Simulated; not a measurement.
# Preparing CsCaBr3 (Pm-3m) as a host crystal, part 3 of 3

Aim: the runs on the perfect crystal CsCaBr3 (Pm-3m) that a defect calculation needs first.

Plane-wave PAW DFT, PBEsol; relaxation of the host's cell and atoms; PAW set soft_1 (the session's first sound run).

So far. Step 3 (Dielectric tensors of the host): The electronic dielectric tensor is isotropic, 3.15. The static dielectric tensor is isotropic, 14.79. The relaxed cell has a = 5.638 Å (conventional setting).

## 6. Host on a dense mesh

This step: plane-wave PAW DFT, PBEsol; single point of the defect-free host, a test of the k-point sampling; PAW set soft_1.

System of this step: CsCaBr3 (Pm-3m). The structure is cubic, space group Pm-3m (No. 221). Conventional cell: a = 5.638 Å, b = 5.638 Å, c = 5.638 Å, α = 90.00°, β = 90.00°, γ = 90.00°. Nearest to Cs lie 12 Br at 3.99 Å. Ca has 6 Br at 2.82 Å nearest. Nearest to Br lie 2 Ca at 2.82 Å and 4 Cs at 3.99 Å. Farther neighbours and most contacts between anions are not listed.

dense/input.yaml reads:

```yaml
crystal:
  lattice:
    - [5.6376010533, 0.0, 0.0]
    - [0.0, 5.6376010533, 0.0]
    - [0.0, 0.0, 5.6376010533]
  atoms:
    - { symbol: Cs, position: [0.0, 0.0, 0.0] }
    - { symbol: Ca, position: [0.5, 0.5, 0.5] }
    - { symbol: Br, position: [0.5, 0.0, 0.5] }
    - { symbol: Br, position: [0.0, 0.5, 0.5] }
    - { symbol: Br, position: [0.5, 0.5, 0.0] }
basis:
  ecutwfc: 420
  xc_grid: 2
hamiltonian:
  xc: pbesol
  pseudopotentials: { kind: paw, paw: { folder: soft_1 }, xc_functional: pbe }
kpoints:
  mp_grid: { grid: [5, 5, 5] }
scf:
  occupations: { method: fermi_dirac, width: 0.01 }
  max_iter: 100
  lower_state_search: "off"
checkpoint:
  write: "../dense.run"
  compress: false
  write_wavefunctions: false
  write_every: 100000
```

Command:

```console
$ dft run input.yaml --threads 8 --pin off --max-ram 17899MiB --backend cpu --events-out ev --progress --plain --runs-dir out
```

Numbers of over 12 decimals in the logs are rounded to 6 here.

Log:

```text
[...]
Crystal: 5 atoms, lattice volume = 179.177 Å³
Basis set: ecut = 420 eV, 3431 PW (Γ), exchange–correlation on 80×80×80 points (8 copies of the dense FFT grid, shifted against one another)
Bands: 25, of which v1, the nominal top of the filled ones, is band 20 counted from 1 (19 counted from 0)
Symmetry: 48 space group operations
[...]
k-points: 10 of 125
[...]
SCF iter   1: F=—  HF=-15601.051101 eV  |F-HF|=—  |Δ(HF+E_count)|=         —  Δρ=3.76e-2  dr2=5.08e0  ethr=3.10e-3  ⟨swp⟩=9.5  Hψ=1547  notcnv=0
[...]
SCF iter   8: F=-15599.042577 eV  HF=-15599.042577 eV  |F-HF|=3.90e-8  |Δ(HF+E_count)|=   1.24e-6  Δρ=2.80e-6  dr2=2.57e-8  ethr=2.50e-10  ⟨swp⟩=3.0  Hψ=525  notcnv=0
SCF 1 converged in 8 iterations: F = -15599.042577 eV  dr2 = 2.57e-8
[...]
SCF converged after 8 iterations
Free energy (F): -15599.042577 eV
[...]
Internal energy: -15599.042577 eV  (E = F + TS)
E sigma→0 (E₀):  -15599.042577 eV
Fermi energy:    4.654503 eV
[...]
```

The job ended after 0.52 s (8 threads of AMD EPYC 9B14 (Zen 4), shared host; peak memory 0.62 GiB).

## 7. Defect free supercell at the zone centre

The supercell is run at the zone centre, to see how far that sampling misses the dense mesh.

System of this step: CsCaBr3 (Pm-3m). The structure is cubic, space group Pm-3m (No. 221). Conventional cell: a = 5.638 Å, b = 5.638 Å, c = 5.638 Å, α = 90.00°, β = 90.00°, γ = 90.00°. Nearest to Cs lie 12 Br at 3.99 Å. Nearest to Ca lie 6 Br at 2.82 Å. Nearest to Br lie 2 Ca at 2.82 Å and 4 Cs at 3.99 Å. Farther neighbours and most contacts between anions are not listed.

pristine.sampling_gamma/input.yaml reads:

```yaml
crystal:
  lattice:
    - [11.2752021066, 0.0, 0.0]
    - [0.0, 11.2752021066, 0.0]
    - [0.0, 0.0, 11.2752021066]
  atoms:
    - { symbol: Cs, position: [0.0, 0.0, 0.0] }
    - { symbol: Ca, position: [0.25, 0.25, 0.25] }
    - { symbol: Br, position: [0.25, 0.0, 0.25] }
    - { symbol: Br, position: [0.0, 0.25, 0.25] }
    - { symbol: Br, position: [0.25, 0.25, 0.0] }
    - { symbol: Cs, position: [0.0, 0.0, 0.5] }
    - { symbol: Ca, position: [0.25, 0.25, 0.75] }
    - { symbol: Br, position: [0.25, 0.0, 0.75] }
    - { symbol: Br, position: [0.0, 0.25, 0.75] }
    - { symbol: Br, position: [0.25, 0.25, 0.5] }
    - { symbol: Cs, position: [0.0, 0.5, 0.0] }
    - { symbol: Ca, position: [0.25, 0.75, 0.25] }
    - { symbol: Br, position: [0.25, 0.5, 0.25] }
    - { symbol: Br, position: [0.0, 0.75, 0.25] }
    - { symbol: Br, position: [0.25, 0.75, 0.0] }
    - { symbol: Cs, position: [0.0, 0.5, 0.5] }
    - { symbol: Ca, position: [0.25, 0.75, 0.75] }
    - { symbol: Br, position: [0.25, 0.5, 0.75] }
    - { symbol: Br, position: [0.0, 0.75, 0.75] }
    - { symbol: Br, position: [0.25, 0.75, 0.5] }
    - { symbol: Cs, position: [0.5, 0.0, 0.0] }
    - { symbol: Ca, position: [0.75, 0.25, 0.25] }
    - { symbol: Br, position: [0.75, 0.0, 0.25] }
    - { symbol: Br, position: [0.5, 0.25, 0.25] }
    - { symbol: Br, position: [0.75, 0.25, 0.0] }
    - { symbol: Cs, position: [0.5, 0.0, 0.5] }
    - { symbol: Ca, position: [0.75, 0.25, 0.75] }
    - { symbol: Br, position: [0.75, 0.0, 0.75] }
    - { symbol: Br, position: [0.5, 0.25, 0.75] }
    - { symbol: Br, position: [0.75, 0.25, 0.5] }
    - { symbol: Cs, position: [0.5, 0.5, 0.0] }
    - { symbol: Ca, position: [0.75, 0.75, 0.25] }
    - { symbol: Br, position: [0.75, 0.5, 0.25] }
    - { symbol: Br, position: [0.5, 0.75, 0.25] }
    - { symbol: Br, position: [0.75, 0.75, 0.0] }
    - { symbol: Cs, position: [0.5, 0.5, 0.5] }
    - { symbol: Ca, position: [0.75, 0.75, 0.75] }
    - { symbol: Br, position: [0.75, 0.5, 0.75] }
    - { symbol: Br, position: [0.5, 0.75, 0.75] }
    - { symbol: Br, position: [0.75, 0.75, 0.5] }
basis:
  ecutwfc: 420
  xc_grid: 2
hamiltonian:
  xc: pbesol
  pseudopotentials: { kind: paw, paw: { folder: soft_1 }, xc_functional: pbe }
kpoints:
  mp_grid: { grid: [1, 1, 1] }
scf:
  occupations: { method: fermi_dirac, width: 0.01 }
  max_iter: 100
  lower_state_search: "off"
checkpoint:
  write: "../pristine.sampling_gamma.run"
  compress: false
  write_wavefunctions: false
  write_every: 100000
```

Log:

```text
[...]
Crystal: 40 atoms, lattice volume = 1433.419 Å³
Basis set: ecut = 420 eV, 28017 PW (Γ), exchange–correlation on 160×160×160 points (8 copies of the dense FFT grid, shifted against one another)
Bands: 200, of which v1, the nominal top of the filled ones, is band 160 counted from 1 (159 counted from 0)
Symmetry: 384 space group operations
[...]
k-points: 1
[...]
SCF iter   1: F=—  HF=-124806.830051 eV  |F-HF|=—  |Δ(HF+E_count)|=         —  Δρ=3.70e-2  dr2=3.90e1  ethr=3.10e-3  ⟨swp⟩=13.0  Hψ=1263  notcnv=0  defer=1
[...]
SCF iter   9: F=-124791.601736 eV  HF=-124791.601736 eV  |F-HF|=7.86e-9  |Δ(HF+E_count)|=   3.29e-7  Δρ=5.36e-7  dr2=7.76e-9  ethr=3.13e-11  ⟨swp⟩=2.0  Hψ=350  notcnv=0
SCF 1 converged in 9 iterations: F = -124791.601736 eV  dr2 = 7.76e-9
[...]
SCF converged after 9 iterations
Free energy (F): -124791.601736 eV
[...]
Internal energy: -124791.601736 eV  (E = F + TS)
E sigma→0 (E₀):  -124791.601736 eV
Fermi energy:    4.692393 eV
[...]
```

Elapsed: 3 s, on 8 threads; peak memory 1.4 GiB; 18 s of CPU time.

## 8. Defect free supercell at the quarter point

The supercell is run at one point off the zone centre, to see how far that sampling misses the dense mesh.

pristine.sampling_quarter/input.yaml, as its differences from pristine.sampling_gamma/input.yaml of step 7:

```diff
@@ -53,3 +53,3 @@
 kpoints:
-  mp_grid: { grid: [1, 1, 1] }
+  mp_grid: { grid: [1, 1, 1], shift: [0.25, 0.25, 0.25] }
 scf:
@@ -59,3 +59,3 @@
 checkpoint:
-  write: "../pristine.sampling_gamma.run"
+  write: "../pristine.sampling_quarter.run"
   compress: false
```

Log:

```text
[...]
Crystal: 40 atoms, lattice volume = 1433.419 Å³
Basis set: ecut = 420 eV, 28017 PW (Γ), exchange–correlation on 160×160×160 points (8 copies of the dense FFT grid, shifted against one another)
Bands: 200, of which v1, the nominal top of the filled ones, is band 160 counted from 1 (159 counted from 0)
Symmetry: 96 space group operations
k-points: 1
[...]
SCF iter   1: F=—  HF=-124808.466814 eV  |F-HF|=—  |Δ(HF+E_count)|=         —  Δρ=3.88e-2  dr2=4.39e1  ethr=3.10e-3  ⟨swp⟩=10.0  Hψ=1063  notcnv=0  defer=3
[...]
SCF iter   9: F=-124792.343572 eV  HF=-124792.343572 eV  |F-HF|=1.71e-8  |Δ(HF+E_count)|=   6.86e-7  Δρ=6.94e-7  dr2=1.62e-8  ethr=3.13e-11  ⟨swp⟩=3.0  Hψ=381  notcnv=0
SCF 1 converged in 9 iterations: F = -124792.343572 eV  dr2 = 1.62e-8
[...]
SCF converged after 9 iterations
Free energy (F): -124792.343572 eV
[...]
Internal energy: -124792.343572 eV  (E = F + TS)
E sigma→0 (E₀):  -124792.343572 eV
Fermi energy:    4.844312 eV
[...]
```

Elapsed: 2.9 s, on 8 threads; peak memory 2 GiB.

## 9. Results

```json
{
  "primitive cell vectors, lengths": "5.638, 5.638, 5.638 Å",
  "electronic dielectric constant": "3.15",
  "static dielectric constant": "14.79",
  "gap on the k-mesh of the response run (PBEsol)": "4.41 eV",
  "supercell relaxed in its symmetry less the displaced and relaxed one": "0.362 eV",
  "energy an atom at the zone centre alone less that on the dense mesh": "0.018 eV",
  "energy an atom at one point at (¼, ¼, ¼) less that on the dense mesh": "0.000 eV"
}
```

Step 5: The energy fell by 0.567 eV from the randomly displaced start; against the sites as typed, Br28 ends farthest off, by 0.51 Å, once the mean shift is taken out. The symmetric structure is not the lowest in this supercell: displaced atoms fall into a lower one. The k-mesh can miss the band edges, so this gap is an upper bound at this level. All at zero temperature.

[Logs are printed without paths, hosts, clocks, repeated set-up lines and the standing remarks that a program may print on its own settings, such as how far it seeks lower states.]

[Hosts, paths, dates, database ids (printed as entryN), source tags and the programs' standing remarks are cut or masked in the printed files.]

[Runs of the host that timed out are not shown.]

[For some hosts the program warned that the k-mesh of the response run may be too coarse for force constants and the static dielectric constant; such warnings are not always shown.]
